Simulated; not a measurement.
# The antisite S_Zn in ZnS (F-43m) at charge +2, part 2 of 2

Aim: the structure, spin and electronic states of S_Zn in ZnS (F-43m) with charge +2. The model is a cell of 54 host atoms with 1 Zn taken out and 1 S put in.

Plane-wave PAW DFT, r2SCAN; relaxation and single points of a defect supercell at fixed charge in a uniform background.

So far. Step 2 (Relaxation, r2SCAN): Among the atoms that came to bonding distance: S22–S47 2.00 Å (from 2.33).

## (3) Single point

Level of this step: plane-wave PAW DFT, r2SCAN; single point of a charged defect supercell on the structure relaxed with r2SCAN; PAW set soft_1.

Defect states can disperse in a cell of this size, so the energy is taken again at a 2×2×2 shifted mesh, on the relaxed structure. This run also reports how far each state near the gap is spread.

The sampling is now a 2×2×2 shifted mesh.

qp2.point/input.yaml

```yaml
crystal:
  checkpoint: "../qp2.relax.run"
  host: checkpoint
total_charge: 2
basis:
  ecutwfc: 500
  xc_grid: 2
hamiltonian:
  xc: r2scan
  pseudopotentials: { kind: paw, paw: { folder: soft_1 } }
kpoints:
  mp_grid: { grid: [2, 2, 2], shift: [0.5, 0.5, 0.5] }
scf:
  occupations: { method: fermi_dirac, width: 0.01 }
  max_iter: 100
output:
  forces: true
  eigenvalues: true
  charged_corrections:
    epsilon: 6.09
    static_epsilon: 9.21
    defect_position: [0.666667, 0.333333, 0.666667]
  eigenstates: { localisation: true }
  populations: true
checkpoint:
  read: "../qp2.relax.run"
  write: "../qp2.point.run"
  compress: false
  write_wavefunctions: false
  write_every: 100000
```

Run with:

```bash
$ dft run input.yaml --threads 4 --pin off --max-ram 15073MiB --backend cpu --events-out ev --progress --plain --runs-dir out
```

Numbers of over 12 decimals in the logs are rounded to 6 here.

Log:

```text
[...]
crystal.checkpoint: the structure is that of <dir>, a `relax` run, at its step 9: its result, under r2scan at a charge of 2 e; 54 atoms read, 0 with a starting moment; crystal.structure_sha256 for this input is
[...]
Crystal: 54 atoms, lattice volume = 1057.178 Å³
Basis set: ecut = 500 eV, 26813 PW (Γ), exchange–correlation on 180×180×180 points (8 copies of the dense FFT grid, shifted against one another)
Bands: 293, of which v1, the nominal top of the filled ones, is band 239 counted from 1 (238 counted from 0)
Symmetry: 1 space group operations
[...]
k-points: 4 of 8 (time reversal used)
[...]
Stability of the state it starts from, as read at its close in the unpolarized treatment: not read negative (Ritz values of 1 − χ₀K, real part plus size of imaginary part, from 1.0 to 1.1, by its mixing steps under no symmetry)
[...]
SCF iter   9: F=-111890.838074 eV  HF=-111890.838074 eV  |F-HF|=6.93e-9  |Δ(HF+E_count)|=  8.00e-10  Δρ=1.90e-6  dr2=2.69e-8  dr2_τ=5.90e-10  ethr=2.09e-11  ⟨swp⟩=14.8  Hψ=7656  notcnv=0
SCF 1 converged in 9 iterations: F = -111890.838074 eV  dr2 = 2.69e-8
[...]
SCF converged after 9 iterations
Free energy (F): -111890.838074 eV
[...]
Internal energy: -111890.838074 eV  (E = F + TS)
E sigma→0 (E₀):  -111890.838074 eV
Fermi energy:    6.004635 eV
[...]
--- Forces (eV/Å), atoms counted from 1 ---
  atom   1  Zn     0.03190565     0.02750937     0.03371284
  atom   2  S     -0.00802005    -0.06500515    -0.00890563
  [... 8 atoms left out ...]
  atom  11  Zn     0.02113859     0.02561070     0.02467896
  [... 10 atoms left out ...]
  atom  22  S     -0.20773483    -0.20356756    -0.21332803
  [... 1 atom left out ...]
  atom  24  S      0.01312787     0.00142083     0.04580349
  atom  25  Zn     0.02061375    -0.02045729     0.00418052
  [... 2 atoms left out ...]
  atom  28  S     -0.01073949     0.06502186     0.00774184
  [... 8 atoms left out ...]
  atom  37  Zn    -0.02053673     0.02779147     0.00146867
  [... 2 atoms left out ...]
  atom  40  S      0.05487557    -0.01269545     0.01912397
  [... 2 atoms left out ...]
  atom  43  Zn     0.01923853     0.01904615     0.02146044
  [... 3 atoms left out ...]
  atom  47  S      0.09233384     0.08860459     0.09057600
  [... 5 atoms left out ...]
  atom  53  Zn     0.02661844     0.02610994     0.02687194
  [... 1 atom left out ...]
  max |Σ_I F_I| component: 7.45e-4 eV/Å
--- Charged-cell corrections in eV (Makov–Payne, q = +2.000 e, ε = 6.090 of the electrons, 9.210 with the ions) ---
[...]
E_corr1          = +1.340772  (monopole, q²α_M/2εL)
  F Makov-Payne    = n/a  (the rows are of the electrons' constant alone; dft place-levels tells what screens the charge)
[...]
--- Band table (eV) ---
[...]
[... further k-points left out ...]
--- Löwdin populations: 54 sites ---
  site symbol       q [e]
     0     Zn     10.6659
     1      S      7.0974
  [... 8 atoms left out ...]
    10     Zn     10.6712
  [... 10 atoms left out ...]
    21      S      6.4086
  [... 1 atom left out ...]
    23      S      6.7436
    24     Zn     10.6649
  [... 2 atoms left out ...]
    27      S      6.7852
  [... 8 atoms left out ...]
    36     Zn     10.6646
  [... 2 atoms left out ...]
    39      S      6.7682
  [... 2 atoms left out ...]
    42     Zn     10.6720
  [... 3 atoms left out ...]
    46      S      5.4845
  [... 5 atoms left out ...]
    52     Zn     10.6708
  [... 1 atom left out ...]
  spilling = 0.010341 (of n_electrons = 478.000000)
```

Elapsed: 2.7 min, on 4 threads of Arm Neoverse V2, shared host; peak memory 7 GiB; 10 min of CPU time.

In the SCF lines HF is the Harris–Foulkes energy and dr2 the Hartree energy of the density residual, in eV; the loop may stop once dr2 is under the threshold and the program's other checks hold. Hψ counts applications of the Hamiltonian.

Under r2SCAN at a 2×2×2 shifted mesh the largest force component on this structure is 0.21 eV/Å, so it isn't at rest in these settings.

States next to the filling edge at the first k-point, on the run's own zero (eigenstates.tsv). The participation number counts the atoms that a state is spread over, of 54; bands count from 0.

```
spin  band  energy (eV)  occupation  participation  largest share on  share
both   233        4.983        2.00           17.8               S28   0.13
both   234        5.054        2.00           39.3               S14   0.04
both   235        5.056        2.00           38.9               S14   0.05
both   236        5.069        2.00           38.8               S28   0.06
both   237        5.499        2.00           36.4                S8   0.05
both   238        5.500        2.00           36.0               S18   0.05
both   239        6.625        0.00            5.6               S47   0.31
both   240        6.741        0.00            5.3               S47   0.33
both   241        8.133        0.00            5.1               S47   0.33
both   242        8.851        0.00           52.1               S22   0.03
both   243        9.581        0.00           45.1              Zn45   0.03
```

Under r2SCAN at the first k-point of a 2×2×2 shifted mesh, the highest filled state is spread over 36 of 54 atoms, and the lowest empty one, 1.13 eV above it, is spread over 6 of 54 atoms.

Valence electrons by atom (Löwdin), nearest atoms first, with the excess over far atoms of the same element, which can also hold differences between inequivalent host sites (the log counts sites from 0):

```
atom  distance from the centre (Å)  electrons  excess
 S47                          0.05      5.485  -1.622
 S22                          1.96      6.409  -0.698
 S24                          2.47      6.744  -0.363
 S40                          2.50      6.768  -0.338
 S28                          2.51      6.785  -0.321
Zn43                          3.84     10.672   0.006
Zn11                          3.85     10.671   0.005
Zn53                          3.85     10.671   0.004
```

From the caveats of place-levels on the r2SCAN run of this state at a 2×2×2 shifted mesh, each cut to its opening words:

- charge +2: its alignment with the host at atomic sites is doubtful: the mean over the far sites moves by -0.1130 eV from their farther parts to their nearer, more than [...]
- charge +2: its sublattices stand up to 0.0142 Å off the host's, which by the two runs' forces adds about +0.02 eV to its energy against the host's, and moves the band [...]

## (4) Results

| Property | Result |
| --- | --- |
| charge | +2 |
| total moment | none, the run has no spin polarisation |
| energy gained in the first finished relaxation of this state as set up | 1.20 eV, from the randomly displaced start |
| largest displacement from the ideal sites | 0.36 Å |
| neighbours of S47 | S 2.00, S 2.44, S 2.48, S 2.51, Zn 3.80, Zn 3.81, Zn 3.82 Å |
| move of S47 off its site | 0.04 Å |
| highest filled state at the first k-point | spread over 36 of 54 atoms |
| lowest empty state at the first k-point | 1.13 eV above it, spread over 6 of 54 atoms |

In words: At charge +2 the cell relaxes by 1.20 eV from its start (a figure that depends in part on that start) in its first finished relaxation; after the last one (r2SCAN) atoms stand up to 0.36 Å from the ideal sites; at the first k-point the highest filled state is spread over 36 of 54 atoms and the lowest empty one lies 1.13 eV above it. place-levels (r2SCAN) holds charge +2 at 0 μB, and puts (+2/+1) at -0.20 eV above the valence top, with a gap of 2.70 eV. The energy fell by 1.195 eV from the randomly displaced start; against the sites as typed, S22 ends farthest off, by 0.36 Å, once the mean shift is taken out. Against a neutral run at the same places, place-levels reads the difference in charge as narrow (1.04 Å where it is widest against the cell, wide from 1.62 Å); the carrier so read can be that of either run. Limits: r2SCAN makes the gap too small and tends to spread out bound carriers; force components of up to 0.21 eV/Å remain in a run at the final settings.

[Logs are printed without paths, hosts, clocks, repeated set-up lines and the standing remarks that a program may print on its own settings, such as how far it seeks lower states.]

[Hosts, paths, dates, database ids (printed as entryN), source tags and the programs' standing remarks are cut or masked in the printed files.]

[A defect's name tells the site on which it was built; relaxed atoms can leave that site.]

[For some hosts the program warned that the k-mesh of the response run may be too coarse for force constants and the static dielectric constant; such warnings are not shown here.]
